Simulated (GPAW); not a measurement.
# Be K ELNES/XANES of Be (Im-3m) from DFT, part 2 of 3

What does one-electron theory with a core hole give for the Be K edge of Be (Im-3m)?

GPAW 26.7.0; X-ray absorption from dipole matrix elements to empty bands, plane-wave PAW LDA.

So far. Step 2 (Ground state of the crystal): The mesh shows no gap, so the system is treated as a metal and the core electron is put at the Fermi level (neutral cell). Step 3 (Spectrum without a core hole, Be atom 1): Main maxima below 24 eV (height): 1.2 eV (0.71), 2.9 eV (0.72), 7.4 eV (0.92), 11.5 eV (1.37) and 15.5 eV (1.80). A K edge sees empty p states on the absorber.

This is not the structure that Be takes at ambient pressure and room temperature (hexagonal, No. 194); it is a model or a phase of other conditions.

## 5. Spectrum with XCH, Be atom 1

The holes are 5.5 Å apart. In GPAW the data set carries the hole's charge, so charge=0 means a charged cell and charge=-1 a neutral one. The excited electron is kept in the cell, where it fills the lowest empty states and screens the hole. After the field has converged, empty bands are computed with the density fixed and the dipole matrix elements are summed.

xas.py reads:

```python
import numpy as np
from ase import Atoms
from ase.parallel import parprint, paropen
from gpaw import GPAW, PW, FermiDirac, Mixer, MixerDif, setup_paths
from gpaw.test import gen
setup_paths.insert(0, '.')
gen('Be', name='fch1s', xcname='LDA', corehole=(1, 0, 1), write_xml=True)
from gpaw.mpi import world
world.barrier()

atoms = Atoms('Be15',
    cell=[[3.75936285, -1.25312095, -3.75936285],
     [3.75936285, -3.75936285, 1.25312095],
     [-3.75936285, -1.25312095, -3.75936285]],
    scaled_positions=[[0, 0, 0],
     [0.26666667, 0.2, 0.13333333],
     [0.53333333, 0.4, 0.26666667],
     [0.13333333, 0.6, 0.06666667],
     [0.8, 0.6, 0.4],
     [0.66666667, 0, 0.33333333],
     [0.06666667, 0.8, 0.53333333],
     [0.4, 0.8, 0.2],
     [0.93333333, 0.2, 0.46666667],
     [0.2, 0.4, 0.6],
     [0.46666667, 0.6, 0.73333333],
     [0.33333333, 0, 0.66666667],
     [0.73333333, 0.8, 0.86666667],
     [0.6, 0.2, 0.8],
     [0.86666667, 0.4, 0.93333333]],
    pbc=True)
atoms.calc = calc = GPAW(legacy_gpaw=True, mode=PW(430, force_complex_dtype=True), xc='LDA', setups={0: 'fch1s'},
    kpts={'size': (6, 6, 6), 'gamma': True}, occupations=FermiDirac(0.1),
    charge=-1, mixer=Mixer(0.1, 5, 50), maxiter=150,
    convergence={'density': 0.0001, 'eigenstates': 1e-6}, txt='scf.txt')
energy = atoms.get_potential_energy() + calc.get_reference_energy()
ef = calc.get_fermi_level()
out = dict(energy=energy, fermi=ef, forces=atoms.get_forces().tolist())
parprint(f'all-electron energy {energy:.4f} eV, Fermi level {ef:.4f} eV')
ev = np.array([[calc.get_eigenvalues(k, s) for k in range(len(calc.get_ibz_k_points()))] for s in range(calc.get_number_of_spins())])
out['homo'], out['lumo'], out['counts'] = ev[ev < ef].max(), ev[ev > ef].min(), sorted(set((ev < ef).sum((0, 2)).tolist()))
out['filled'] = (ev[:, 0] < ef).sum(1).tolist()

from ase.units import Ha
from gpaw.xas import dipole_matrix_elements
nb = int(calc.get_number_of_electrons() / 2) + 73
top, nb = nb, nb + 8 + nb // 12
nscf = calc.fixed_density(kpts={'size': (7, 7, 7), 'gamma': True}, nbands=nb,
    convergence={'bands': top, 'eigenstates': 1e-5}, maxiter=60, txt='nscf.txt')
cell = atoms.cell.array
ops = [cell.T @ U.T @ np.linalg.inv(cell.T) for U in nscf.wfs.kd.symmetry.op_scc]
E = np.arange(-6, 34, 0.1)
fwhm = np.interp(E, [4, 25], [0.9, 3.5])
Y, X, zero, highest = 0, 0, 1e9, 1e9
for spin in range(nscf.get_number_of_spins()):
    wfs = nscf.wfs
    A = dipole_matrix_elements(wfs.setups[0])
    eps = np.zeros((wfs.kd.nibzkpts, nb))
    d = np.zeros((3, A.shape[1], wfs.kd.nibzkpts, nb), complex)
    for kpt in wfs.kpt_u:
        if kpt.s == spin and 0 in kpt.P_ani:
            eps[kpt.k] = kpt.eps_n * Ha
            d[:, :, kpt.k] = (kpt.weight * wfs.nspins / 2) ** 0.5 * np.inner(A, kpt.P_ani[0])
    world.sum(eps)
    world.sum(d)
    T = np.einsum('amkn,bmkn->abkn', d, d.conj()).real
    T = sum(np.einsum('ai,ijkn,bj->abkn', R, T, R) for R in ops) / len(ops)
    empty = eps > ef
    zero, highest = min(zero, eps[empty].min()), min(highest, eps[:, top - 1].min())
    lines = [(eps, T, empty)] if spin == 0 else lines + [(eps, T, empty)]
for eps, T, empty in lines:
    f = np.einsum('aakn->akn', T).reshape(3, -1)
    x = eps.ravel() - zero
    w = np.interp(x, E, fwhm) / 2.35482
    g = np.exp(-0.5 * ((E[:, None] - x) / w) ** 2) / (w * (2 * np.pi) ** 0.5)
    Y = Y + (f * empty.ravel()) @ g.T
    X = X + (f * ~empty.ravel()) @ g.T
out.update(E=E.round(2).tolist(), xas=Y.tolist(), xes=X.tolist(), zero=zero, valid=highest - zero, nk=len(eps), nb=nb)
for i in range(0, len(E), 10):
    parprint(f'{E[i]:7.2f}', *(f'{v:10.3e}' for v in Y[:, i]))
import json
with paropen('out.json', 'w') as f:
    json.dump(out, f)
```

Command:

```
> OMP_NUM_THREADS=1 mpirun -n 2 gpaw python xas.py
```

Numbers of over 12 decimals in the logs are rounded to 6 here.

Log:

```text
Input parameters:
  charge: -1
  convergence: {density: 0.0001,
                eigenstates: 1e-06}
  kpts: {gamma: True,
         size: (6, 6, 6)}
  maxiter: 150
  mixer: {backend: pulay,
          beta: 0.1,
          method: separate,
          nmaxold: 5,
          weight: 50}
  mode: {ecut: 430.0,
         force_complex_dtype: True,
         name: pw}
  occupations: {fixmagmom: False,
                name: fermi-dirac,
                width: 0.1}
  setups: {0: fch1s}

Initialize ...

[... PAW data sets ...]

Reference energy: -5771.095916  # eV

Spin-paired calculation

[... convergence settings ...]
Symmetries present (total): 8
  [... symmetry matrices ...]

216 k-points: 6 x 6 x 6 Monkhorst-Pack grid + [1/12,1/12,1/12]
36 k-points in the irreducible part of the Brillouin zone
       k-points in crystal coordinates                weights
   0:     0.00000000    0.00000000    0.00000000          1/216
   1:     0.16666667    0.00000000    0.16666667          4/216
   2:     0.16666667    0.16666667   -0.16666667          2/216
   3:     0.16666667    0.16666667    0.00000000          8/216
   4:     0.16666667    0.16666667    0.16666667          4/216
   5:     0.33333333   -0.16666667   -0.33333333          4/216
   6:     0.33333333   -0.16666667   -0.16666667          8/216
   7:     0.33333333   -0.16666667    0.33333333          4/216
   8:     0.33333333    0.00000000   -0.33333333          8/216
   9:     0.33333333    0.00000000    0.16666667          8/216
          ...
  35:     0.50000000    0.50000000    0.50000000          1/216

Wave functions: Plane wave expansion
  Cutoff energy: 430.000 eV
  Number of coefficients (min, max): 2372, 2410
  Pulay-stress correction: 0.000000 eV/Ang^3 (de/decut=0.000000)
  Using FFTW library
  Wavefunction extrapolation:
    Improved wavefunction reuse through dual PAW basis

Occupation numbers: Fermi-Dirac:
  width: 0.1000  # eV

Eigensolver
   Davidson(niter=2)

Densities:
  Coarse grid: 27*27*27 grid
  Fine grid: 54*54*54 grid
  Total Charge: 0.000000

Density mixing:
  Method: separate
  Backend: pulay
  Linear mixing parameter: 0.1
  old densities: 5
  Width of damping distribution: 1.1
  Damping of long wavelength oscillations: 50

[... Hamiltonian set-up ...]
Number of atoms: 15
Number of atomic orbitals: 60
Number of bands in calculation: 23
Number of valence electrons: 31
Bands to converge: occupied

... initialized

Initializing position-dependent things.

Density initialized from atomic densities
Creating initial wave functions:
  23 bands from LCAO basis set

              Be

                BeBe

              Be    Be
          BeBe  BeBe

              Be    Be
            Be    Be

              BeBe

Atomic positions and initial magnetic moments

Positions:
   0 Be     0.000000    0.000000    0.000000    ( 0.0000,  0.0000,  0.0000)
   1 Be     1.253121   -1.253121   -1.253121    ( 0.0000,  0.0000,  0.0000)
   2 Be     2.506242   -2.506242   -2.506242    ( 0.0000,  0.0000,  0.0000)
   3 Be     2.506242   -2.506242   -0.000000    ( 0.0000,  0.0000,  0.0000)
   4 Be     3.759363   -3.759363   -3.759363    ( 0.0000,  0.0000,  0.0000)
   5 Be     1.253121   -1.253121   -3.759363    ( 0.0000,  0.0000,  0.0000)
   6 Be     1.253121   -3.759363   -1.253121    ( 0.0000,  0.0000,  0.0000)
[...]
12 Be     2.506242   -5.012484   -5.012484    ( 0.0000,  0.0000,  0.0000)
  13 Be     0.000000   -2.506242   -5.012484    ( 0.0000,  0.0000,  0.0000)
  14 Be     1.253121   -3.759363   -6.265605    ( 0.0000,  0.0000,  0.0000)

Unit cell:
           periodic     x           y           z      points  spacing
  1. axis:    yes    3.759363   -1.253121   -3.759363    27     0.1664
  2. axis:    yes    3.759363   -3.759363    1.253121    27     0.1468
  3. axis:    yes   -3.759363   -1.253121   -3.759363    27     0.1664

  Lengths:   5.462228   5.462228   5.462228
  Angles:  118.273714  86.983039  61.726286

Effective grid spacing dv^(1/3) = 0.1817

iter:   1   -75.595692
iter:   2   -73.809965   -1.43  -0.93
iter:   3   -72.700769   -1.14  -1.10
iter:   4   -72.819988   -2.55  -1.66
iter:   5   -72.880876   -3.19  -1.89
iter:   6   -72.884381   -3.19  -2.53
iter:   7   -72.879145c  -3.54  -2.36
iter:   8   -72.879184c  -4.46  -3.08
iter:   9   -72.879126c  -5.23  -3.26
iter:  10   -72.879109c  -6.09c -3.40
iter:  11   -72.879117c  -6.18c -3.84
iter:  12   -72.879121c  -7.29c -4.03c

Converged after 12 iterations.

Dipole moment: (0.000000, -0.000000, -0.000000) |e|*Ang

Energy contributions relative to reference atoms: (reference = -5771.095916)

Kinetic:        +55.421680
Potential:      -29.107107
External:        +0.000000
XC:             -98.293302
Entropy (-ST):   -0.136794
Local:           -0.831994
SIC:             +0.000000
--------------------------
Free energy:    -72.947518
Extrapolated:   -72.879121

Showing only first 2 kpts
 Kpt  Band  Eigenvalues  Occupancy
  0    13      3.84842    2.00000
  0    14      4.01089    2.00000
  0    15     11.20375    0.00000
  0    16     11.20375    0.00000

  1    13      4.14942    2.00000
  1    14      5.04923    2.00000
  1    15      9.55682    0.00001
[...]
Fermi level: 8.36381

No gap
No difference between direct/indirect transitions

Forces in eV/Ang:
  0 Be    0.00000    0.00000    0.00000
  1 Be   -0.27361    0.35762    0.10023
  2 Be    0.27361    0.10023   -0.35762
  3 Be    0.27361   -0.10023    0.35762
  4 Be   -0.00000   -0.22920   -0.01087
  5 Be   -0.21705   -0.00000   -0.00000
  6 Be   -0.27361   -0.35762   -0.10023
[...]
12 Be    0.27361   -0.35762   -0.10023
 13 Be    0.00000   -0.01087    0.22920
 14 Be   -0.27361    0.10023   -0.35762
Scalar-relativistic atomic LDA calculation for Be (Beryllium, Z=4)
Core hole in 1s state (1s occupation: 1.0)
300 radial gridpoints.
|------------------------------------------------|
|------------------------------------------------|
[... the atom generator's iteration count ...]

Energy contributions:
-------------------------
Kinetic:       +9.701966
XC:            -1.472815
Potential:    -18.021290
-------------------------
Total:         -9.792139

state      eigenvalue         ekin         rmax
-----------------------------------------------
1s^1.0 :    -5.492520     7.494738        0.256
2s^2.0 :    -0.657310     1.103614        1.598
2p^0.0 :    -0.520184     1.009887        1.393
-----------------------------------------------
(units: Bohr and Hartree)

Generating PAW setup
Kinetic energy of the core from tauc = 7.496378
Cutoffs:
rc(s)=1.500
rc(p)=1.500
rc(d)=1.500
rc(vbar)=1.350
rc(comp)=1.500
rc(nct)=1.500

Kinetic energy of the core states: 7.494738
Charge: 1.0
Core electrons: 1.0
Valence electrons: 2.0
Pseudo-core charge: 0.042972
Shape function alpha=4.444
Pseudo-electron charge 2.094167
state    eigenvalue         norm
--------------------------------
2s(2) :    -0.657310     1.025597
*s    :     0.342690
2p(0) :    -0.520184     0.946535
*p    :     0.479816
*d    :     0.000000
--------------------------------

Diagonalizing with gridspacing h=0.050

state   all-electron     PAW
-------------------------------
2s:      -0.657310    -0.657497
2p:      -0.520184    -0.520683
*d:                   -0.085123
*f:                   -0.016603
-------------------------------
all-electron energy -5843.9750 eV, Fermi level 8.3638 eV
[...]
31.00  5.026e-04  4.980e-04  4.980e-04
  32.00  4.815e-04  4.668e-04  4.668e-04
  33.00  4.608e-04  4.398e-04  4.398e-04
```

Run time: 2.4 min. Hardware: 2 MPI ranks of Arm Neoverse V2, shared host; peak memory 0.42 GiB.

The Be K spectrum, Be atom 1, excited-electron core hole (neutral cell) (energy from the lowest empty level; intensity scaled to a mean of 1 over the first 20 eV):

```
E (eV)  intensity
  -2.0       0.00
  -1.5       0.00
  -1.0       0.01
  -0.5       0.12
   0.0       0.60
   0.5       1.06
   1.0       1.09
   1.5       1.00
   2.0       1.00
   2.5       1.04
   3.0       1.08
   3.5       1.28
   4.0       1.39
   4.5       1.38
   5.0       1.28
   5.5       1.16
   6.0       1.13
   6.5       1.13
   7.0       1.13
   7.5       1.17
   8.0       1.20
   8.5       1.24
   9.0       1.34
   9.5       1.46
  10.0       1.52
  10.5       1.52
  11.0       1.44
  11.5       1.29
  12.0       1.14
  12.5       1.04
  13.0       1.01
  13.5       1.02
  14.0       1.01
  14.5       0.97
  15.0       0.91
  15.5       0.82
  16.0       0.72
  16.5       0.61
  17.0       0.51
  17.5       0.41
  18.0       0.33
  18.5       0.25
  19.0       0.20
  19.5       0.17
  20.0       0.16
  20.5       0.17
  21.0       0.19
  21.5       0.22
  22.0       0.25
  22.5       0.29
  23.0       0.34
  23.5       0.39
  24.0       0.45
  24.5       0.50
  25.0       0.55
  25.5       0.59
  26.0       0.60
```

Main maxima below 24 eV (height): 0.8 eV (1.12), 4.2 eV (1.39) and 10.2 eV (1.53). 

The total-energy difference is 115.17 eV. One term is added: -4.44 eV, since the hole is spin-paired here and a spin-polarised one costs that much less in the free atom (computed apart). The photon energy is then 110.73 eV. The tabulated edge of the element is 111.5 eV. The functional leaves an error in such absolute values: in the free atom LDA prices this hole 1.6 eV below PBE (computed apart), and PBE is itself good to a few eV.

## 6. Supercell without a hole, the energy reference

The cell and mesh change for the next run, so it gets a reference energy of its own.

scf.py reads:

```python
import numpy as np
from ase import Atoms
from ase.parallel import parprint, paropen
from gpaw import GPAW, PW, FermiDirac, Mixer, MixerDif, setup_paths
from gpaw.test import gen
setup_paths.insert(0, '.')
gen('Be', name='nch1s', xcname='LDA', corehole=(1, 0, 0), write_xml=True)
from gpaw.mpi import world
world.barrier()

atoms = Atoms('Be7',
    cell=[[2.5062419, -2.5062419, 0],
     [2.5062419, 0, -2.5062419],
     [3.75936285, 3.75936285, 1.25312095]],
    scaled_positions=[[0, 0, 0],
     [0.42857143, 0.14285714, 0.28571429],
     [0.71428571, 0.57142857, 0.14285714],
     [0.14285714, 0.71428571, 0.42857143],
     [0.85714286, 0.28571429, 0.57142857],
     [0.57142857, 0.85714286, 0.71428571],
     [0.28571429, 0.42857143, 0.85714286]],
    pbc=True)
atoms.calc = calc = GPAW(legacy_gpaw=True, mode=PW(430, force_complex_dtype=True), xc='LDA', setups={0: 'nch1s'},
    kpts={'size': (8, 8, 8), 'gamma': True}, occupations=FermiDirac(0.1),
    charge=0, mixer=Mixer(0.1, 5, 50), maxiter=150,
    convergence={'density': 0.0001, 'eigenstates': 1e-6}, txt='scf.txt')
energy = atoms.get_potential_energy() + calc.get_reference_energy()
ef = calc.get_fermi_level()
out = dict(energy=energy, fermi=ef, forces=atoms.get_forces().tolist())
parprint(f'all-electron energy {energy:.4f} eV, Fermi level {ef:.4f} eV')
ev = np.array([[calc.get_eigenvalues(k, s) for k in range(len(calc.get_ibz_k_points()))] for s in range(calc.get_number_of_spins())])
out['homo'], out['lumo'], out['counts'] = ev[ev < ef].max(), ev[ev > ef].min(), sorted(set((ev < ef).sum((0, 2)).tolist()))
out['filled'] = (ev[:, 0] < ef).sum(1).tolist()
import json
with paropen('out.json', 'w') as f:
    json.dump(out, f)
```

Command:

```
> OMP_NUM_THREADS=1 mpirun -n 2 gpaw python scf.py
```

Log:

```text
Input parameters:
  convergence: {density: 0.0001,
                eigenstates: 1e-06}
  kpts: {gamma: True,
         size: (8, 8, 8)}
  maxiter: 150
  mixer: {backend: pulay,
          beta: 0.1,
          method: separate,
          nmaxold: 5,
          weight: 50}
  mode: {ecut: 430.0,
         force_complex_dtype: True,
         name: pw}
  occupations: {fixmagmom: False,
                name: fermi-dirac,
[...]
<dir> UserWarning: Initial realspace grid (18,18,27) inconsistent with symmetries.
  warnings.warn(
<dir> UserWarning: Using symmetrized grid: (27,27,27).

  warnings.warn('Using symmetrized grid: ({},{},{}).\n'.format(*N_c))
<dir> UserWarning: Initial realspace grid (18,18,27) inconsistent with symmetries.
  warnings.warn(
<dir> UserWarning: Using symmetrized grid: (27,27,27).

  warnings.warn('Using symmetrized grid: ({},{},{}).\n'.format(*N_c))
all-electron energy -2780.9726 eV, Fermi level 8.2342 eV
[key lines of the parts left out:]
Converged after 9 iterations.
Dipole moment: (-0.000000, 0.000000, -0.000000) |e|*Ang
Free energy:    -28.668783
Fermi level: 8.23420
```

The job ended after 16 s (2 MPI ranks; peak memory 0.21 GiB; 32 s of CPU time).

[end of part 2 of 3]

[Banner, clock and machine lines of the logs are left out without a mark of their own.]

[Logs are printed without paths, hosts, clocks, repeated set-up lines and the standing remarks that a program may print on its own settings, such as how far it seeks lower states.]

[Hosts, paths, dates, database ids (printed as entryN), source tags and the programs' standing remarks are cut or masked in the printed files.]

[Lists of maxima count a maximum above −3 eV only where it reaches 4 % of the highest in the window and stands out from its surroundings by 2 % of it (1.5 % where it reaches 55 %); shoulders and weaker maxima are passed over, and of the rest the first, up to two pre-edge ones and the few strongest are named.]
